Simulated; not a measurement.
# The substitutional impurity P_S in ZnS (F-43m) at charge +1, part 2 of 2

Wanted: the geometry of P_S at charge +1 in ZnS (F-43m), and the states that it brings. We take a cell of 54 host atoms with 1 S taken out and 1 P put in.

Plane-wave PAW DFT, r2SCAN; relaxation and single points of a defect supercell at fixed charge in a uniform background.

So far: Set-up; Relaxation, r2SCAN.

## (2) Relaxation, r2SCAN (continued)

Level of this step: plane-wave PAW DFT, r2SCAN; relaxation of all atoms of a defect supercell at fixed charge in a uniform background; PAW set soft_1.

The steps of the relaxation:

```
step  energy less that of the first step (eV)  largest force component (eV/Å)
   1                                   0.0000                          0.7197
   2                                  -0.4127                          0.4074
   3                                  -0.5287                          0.3331
   4                                  -0.5681                          0.2853
   5                                  -0.5889                          0.0425
   6                                  -0.5889                          0.0408
   7                                  -0.5899                          0.0172
```

The atoms that moved most (Å, from the sites as typed, ahead of the random displacement, the mean shift of all atoms taken out):

```
atom      dx      dy      dz  length
Zn33  -0.046  -0.047  -0.008   0.067
Zn17  -0.014  -0.045  -0.045   0.066
Zn29  -0.045  -0.011  -0.046   0.065
 P10   0.023   0.023   0.023   0.040
 S28   0.014   0.018   0.018   0.029
 S16   0.017   0.014   0.017   0.028
 S12   0.016   0.017   0.014   0.027
 S46  -0.011  -0.014  -0.014   0.023
```

The largest force component ends at 0.0172 eV/Å, within the tolerance of 0.02 eV/Å. The energy fell by 0.59 eV, counted from the randomly displaced start.

Neighbours of P10 at the end:

```
atom  distance (Å)
Zn35         2.288
Zn17         2.393
Zn29         2.395
Zn33         2.398
 S12         3.802
 S16         3.803
 S48         3.803
 S52         3.803
 S26         3.804
 S22         3.804
  S6         3.804
 S14         3.804
 S28         3.804
  S8         3.863
```

## (3) Levels and charges at this geometry

Defect states can disperse in a cell of this size, so the energy is taken again at a 2×2×2 shifted mesh, on the relaxed structure. This run also reports how far each state near the gap is spread, and the spin density at the nuclei.

The sampling is now a 2×2×2 shifted mesh.

The input, qp1_M2.point/input.yaml:

```yaml
crystal:
  checkpoint: "../qp1_M2.relax.run"
  host: checkpoint
total_charge: 1
basis:
  ecutwfc: 500
  xc_grid: 2
hamiltonian:
  xc: r2scan
  pseudopotentials: { kind: paw, paw: { folder: soft_1 } }
kpoints:
  mp_grid: { grid: [2, 2, 2], shift: [0.5, 0.5, 0.5] }
magnetization:
  spin_polarized: true
  initial_magnetization: 2
  spin_locking: { lock_magnetization: hard }
scf:
  occupations: { method: fermi_dirac, width: 0.01 }
  max_iter: 60
output:
  forces: true
  eigenvalues: true
  charged_corrections:
    epsilon: 6.09
    static_epsilon: 9.21
    defect_position: [0.25, 0.583333, 0.583333]
  eigenstates: { localisation: true }
  populations: true
  efg: {}
checkpoint:
  read: "../qp1_M2.relax.run"
  write: "../qp1_M2.point.run"
  compress: false
  write_wavefunctions: false
  write_every: 100000
```

Run with:

```sh
> dft run input.yaml --threads 4 --pin off --max-ram 15073MiB --backend cpu --events-out ev --progress --plain --runs-dir out
```

Numbers of over 12 decimals in the logs are rounded to 6 here.

The log of the run:

```text
[...]
crystal.checkpoint: the structure is that of <dir>, a `relax` run, at its step 7: its result, under r2scan at a charge of 1 e; 54 atoms read, 0 with a starting moment; crystal.structure_sha256 for this input is
[...]
Crystal: 54 atoms, lattice volume = 1057.178 Å³
Basis set: ecut = 500 eV, 26813 PW (Γ), exchange–correlation on 180×180×180 points (8 copies of the dense FFT grid, shifted against one another)
Bands: 297, of which v1, the nominal top of the filled ones, is band 242 counted from 1 (241 counted from 0)
Symmetry: 1 space group operations
[...]
k-points: 4 of 8 (time reversal used)
[...]
Stability of the state it starts from, as read at its close in the collinear treatment: not read, because the mixer in use, unlike msr1, does not test its closes by its own steps (another_mixer); its run was given moments
Starting moments: Σ|m| = 2 μB on 54 of 54 sites; this step starts from the density that it was given
[...]
SCF iter  14: F=-114159.423145 eV  HF=-114159.423145 eV  |F-HF|=7.28e-10  |Δ(HF+E_count)|=   1.41e-8  Δρ=7.67e-7 (↑7.67e-7 ↓7.31e-7)  dr2=2.32e-8  dr2_τ=6.72e-11  dr2_m=2.37e-10  M=2.000 μB ∫|m|=2.143 μB  ethr=1.43e-11  ⟨swp⟩=4.0  Hψ=8006  notcnv=0
SCF 1 converged in 14 iterations: F = -114159.423145 eV  dr2 = 2.32e-8
[...]
this state was not tested for a lower state beside it, because the mixer in use, unlike msr1, does not test its closes by its own steps (another_mixer; see scf.mixing.algorithm and scf.lower_state_search)
SCF converged after 14 iterations
Magnetization: 2.0000 μB (243.0000 up, 241.0000 down)
Absolute magnetization: 2.1507 μB (∫|ρ↑−ρ↓|, with the PAW one-centre terms)
[...]
Per-site moments (μB) at R_I (Å): [(0.00114374, 0.958309), (0.013515, 0.958760), (0.00206726, 0.955395), [... 51 left out ...]
Free energy (F): -114159.423145 eV
[...]
Internal energy: -114159.423106 eV  (E = F + TS)
E sigma→0 (E₀):  -114159.423126 eV
Entropy (-TS):   -0.000039 eV (-0.001 meV/atom)
Fermi energy:    5.539116 (↑ 7.179657, ↓ 5.418641) eV
[...]
--- Forces (eV/Å), atoms counted from 1 ---
  atom   1  Zn     0.04122343     0.01466640     0.01256157
  atom   2  S      0.01320642    -0.00398998    -0.00671908
  [... 3 atoms left out ...]
  atom   6  S     -0.04797357    -0.00442485    -0.06047769
  [... 3 atoms left out ...]
  atom  10  P     -0.36244782    -0.36247381    -0.36049264
  [... 3 atoms left out ...]
  atom  14  S     -0.04504179    -0.06318586    -0.00361958
  [... 2 atoms left out ...]
  atom  17  Zn     0.11408991     0.18760354     0.18786814
  [... 4 atoms left out ...]
  atom  22  S     -0.06276385    -0.00357634    -0.04778532
  [... 3 atoms left out ...]
  atom  26  S     -0.06301179    -0.04588001    -0.00290127
  [... 2 atoms left out ...]
  atom  29  Zn     0.18765696     0.10857224     0.18885832
  [... 3 atoms left out ...]
  atom  33  Zn     0.19044251     0.19302261     0.10476986
  [... 1 atom left out ...]
  atom  35  Zn     0.27127144     0.26970588     0.26919804
  [... 12 atoms left out ...]
  atom  48  S     -0.00475549    -0.04818975    -0.05886126
  [... 6 atoms left out ...]
  max |Σ_I F_I| component: 8.45e-4 eV/Å
--- PAW observables at the nuclei: V_zz in 10²¹ V/m², potentials from the cell's mean, atoms counted from 1 ---
  [... 10 lines on atoms farther from the defect left out ...]
  atom   6  S  V_zz =    +1.797753   η = 0.4317   by run symmetry: allowed
            electrostatic potential = -1632.558400 V   contact ρ = 19866.396840 e/Å³   contact ρ_s (e/Å³): all electrons +0.156123, valence +0.138536
  [... 6 lines on atoms farther from the defect left out ...]
  atom  10  P  V_zz =    -0.886750   η = 0.1871   by run symmetry: allowed
[...]
atom  14  S  V_zz =    +1.801467   η = 0.4302   by run symmetry: allowed
[...]
atom  17  Zn V_zz =    +1.535836   η = 0.9640   by run symmetry: allowed
[...]
atom  22  S  V_zz =    +1.799360   η = 0.4235   by run symmetry: allowed
[...]
atom  26  S  V_zz =    +1.802459   η = 0.4257   by run symmetry: allowed
[...]
atom  29  Zn V_zz =    +1.622242   η = 0.8564   by run symmetry: allowed
[...]
atom  33  Zn V_zz =    +1.728406   η = 0.7753   by run symmetry: allowed
[...]
atom  35  Zn V_zz =    -0.911158   η = 0.0974   by run symmetry: allowed
[...]
atom  48  S  V_zz =    +1.796508   η = 0.4287   by run symmetry: allowed
[...]
--- Charged-cell corrections in eV (Makov–Payne, q = +1.000 e, ε = 6.090 of the electrons, 9.210 with the ions) ---
[...]
E_corr1          = +0.335193  (monopole, q²α_M/2εL)
  F Makov-Payne    = n/a  (the rows are of the electrons' constant alone; dft place-levels tells what screens the charge)
[...]
--- Band table (eV; the first three rows and the last of 8) ---
[...]
[... further k-points left out ...]
--- Löwdin populations: 54 sites ---
  site symbol       q [e]    m [muB]
     0     Zn     10.6710     0.0002
     1      S      7.1148     0.0206
  [... 3 atoms left out ...]
     5      S      7.0881     0.0808
  [... 3 atoms left out ...]
     9      P      6.0965     0.8585
  [... 3 atoms left out ...]
    13      S      7.0881     0.0808
  [... 2 atoms left out ...]
    16     Zn     10.6781     0.0042
  [... 4 atoms left out ...]
    21      S      7.0881     0.0807
  [... 3 atoms left out ...]
    25      S      7.0881     0.0807
  [... 2 atoms left out ...]
    28     Zn     10.6781     0.0043
  [... 3 atoms left out ...]
    32     Zn     10.6781     0.0044
  [... 1 atom left out ...]
    34     Zn     10.6736     0.0060
  [... 12 atoms left out ...]
    47      S      7.0881     0.0808
  [... 6 atoms left out ...]
  spilling = 0.010484 (of n_electrons = 484.000000)
```

The job ended after 8.4 min (4 threads of Arm Neoverse V1, shared host; peak memory 8.1 GiB).

Under r2SCAN at a 2×2×2 shifted mesh the largest force component on this structure is 0.36 eV/Å, so it isn't at rest in these settings.

States next to the filling edge at the first k-point, on the run's own zero (eigenstates.tsv). The participation number counts the atoms that a state is spread over, of 54; bands count from 0.

```
spin  band  energy (eV)  occupation  participation  largest share on  share
down   235        4.970        1.00           33.7               S38   0.06
down   236        5.025        1.00           36.1               S38   0.05
down   237        5.025        1.00           36.1               S38   0.05
down   238        5.329        1.00            9.3               P10   0.27
down   239        5.338        1.00           31.2               P10   0.07
down   240        5.339        1.00           30.9               P10   0.08
down   241        5.872        0.00            9.3               P10   0.28
down   242        5.875        0.00            9.2               P10   0.28
down   243        8.801        0.00           52.4              Zn39   0.02
down   244        9.498        0.00           49.9              Zn23   0.03
down   245        9.673        0.00           46.5              Zn45   0.04
  up   237        4.959        1.00           34.5               P10   0.05
  up   238        5.056        1.00           27.3               P10   0.12
  up   239        5.192        1.00           25.6               P10   0.13
  up   240        5.192        1.00           25.6               P10   0.13
  up   241        5.579        1.00           28.5               P10   0.11
  up   242        5.579        1.00           28.4               P10   0.11
  up   243        8.773        0.00           52.5              Zn39   0.02
  up   244        9.476        0.00           50.3              Zn23   0.03
  up   245        9.648        0.00           47.5              Zn45   0.04
  up   246        9.806        0.00           50.7              Zn35   0.03
  up   247        9.807        0.00           50.8              Zn35   0.03
```

Under r2SCAN at the first k-point of a 2×2×2 shifted mesh, the highest filled state is spin up, spread over 28 of 54 atoms, and the lowest empty one, 0.29 eV above it, is spin down, spread over 9 of 54 atoms.

Löwdin populations of the atoms near the centre, and their excess over far atoms of the same element, which can also hold differences between inequivalent host sites (the log counts sites from 0):

```
atom  distance from the centre (Å)  electrons  excess
 P10                          0.03      6.097       -
Zn35                          2.32     10.674   0.003
Zn17                          2.38     10.678   0.007
Zn29                          2.38     10.678   0.007
Zn33                          2.38     10.678   0.007
 S26                          3.80      7.088  -0.029
 S22                          3.80      7.088  -0.029
  S6                          3.80      7.088  -0.029
```

The largest moments in the atoms' spheres: P10 0.37, S6 0.05, S48 0.05, S52 0.05, S14 0.05, S26 0.05 μB.

Contact couplings A = (2/3) μ0 ge μB gN μN ρs / (2S h), for each element's most abundant magnetic isotope:

```
atom  isotope  distance from the centre (Å)  contact spin density (e/Å³)  A (MHz)
 P10      31P                          0.03                        0.831    111.5
Zn17     67Zn                          2.38                       -0.627    -13.0
Zn29     67Zn                          2.38                       -0.625    -13.0
Zn33     67Zn                          2.38                       -0.623    -12.9
Zn35     67Zn                          2.32                       -0.537    -11.1
Zn41     67Zn                          5.88                       -0.251     -5.2
Zn49     67Zn                          5.88                       -0.250     -5.2
Zn19     67Zn                          5.88                       -0.249     -5.2
 S48      33S                          3.80                        0.156      4.0
  S6      33S                          3.80                        0.156      4.0
```

From the caveats of place-levels on the r2SCAN run of this state at a 2×2×2 shifted mesh, each cut to its opening words:

- charge +1 (2 μB): its alignment with the host at atomic sites is doubtful: the mean over the far sites moves by -0.1116 eV from their farther parts to their nearer, more than [...]
- charge +1 (2 μB): the host's ions (past the first shell or, of a walk that freed a part, those that it held) aren't shown at rest: they stand up to 0.027 Å off their sites, 0.54 [...]
- charge +1 (2 μB): its sublattices stand up to 0.0052 Å off the host's, which by the two runs' forces adds about +0.01 eV to its energy against the host's, and moves the band [...]
- charge +1 (2 μB): its moments are held at its close (magnetization.spin_locking), by a field of 0.040 eV a Bohr magneton, and its energy and levels are of the state that this [...]
- charge +1 (2 μB): flagged: stability check not made

## (4) What came out

| Quantity | Value |
| --- | --- |
| charge | +1 |
| total moment | 2.00 μB, locked in the input |
| energy gained in the first finished relaxation of this state as set up | 0.59 eV, from the randomly displaced start |
| largest displacement from the ideal sites | 0.07 Å |
| neighbours of P10 | Zn 2.29, Zn 2.39, Zn 2.40, Zn 2.40, S 3.80, S 3.80, S 3.80, S 3.80, S 3.80, S 3.80, S 3.80, S 3.80, S 3.80, S 3.86 Å |
| move of P10 off its site | 0.04 Å |
| highest filled state at the first k-point | spin up, spread over 28 of 54 atoms |
| lowest empty state at the first k-point | 0.29 eV above it, spin down, spread over 9 of 54 atoms |
| largest moment in an atom's sphere | 0.37 μB on P10 |

At charge +1 the cell relaxes by 0.59 eV from its start (a figure that depends in part on that start) in its first finished relaxation; after the last one (r2SCAN) atoms stand up to 0.07 Å from the ideal sites; at the first k-point the highest filled state is spread over 28 of 54 atoms and the lowest empty one lies 0.29 eV above it. place-levels (r2SCAN) holds charge +1 at 0 μB (lowest) and 2 μB (0.04 eV over the lowest), and puts (+1/0) at 0.00 eV (with band filling) above the valence top, with a gap of 2.70 eV. The energy fell by 0.590 eV from the randomly displaced start; against the sites as typed, Zn33 ends farthest off, by 0.07 Å, once the mean shift is taken out. Keep in mind: r2SCAN makes the gap too small and tends to spread out bound carriers; force components of up to 0.36 eV/Å remain in a run at the final settings.

[Logs are printed without paths, hosts, clocks, repeated set-up lines and the standing remarks that a program may print on its own settings, such as how far it seeks lower states.]

[Hosts, paths, dates, database ids (printed as entryN), source tags and the programs' standing remarks are cut or masked in the printed files.]

[A defect's name tells the site on which it was built; relaxed atoms can leave that site.]

[For some hosts the program warned that the k-mesh of the response run may be too coarse for force constants and the static dielectric constant; such warnings are not shown here.]
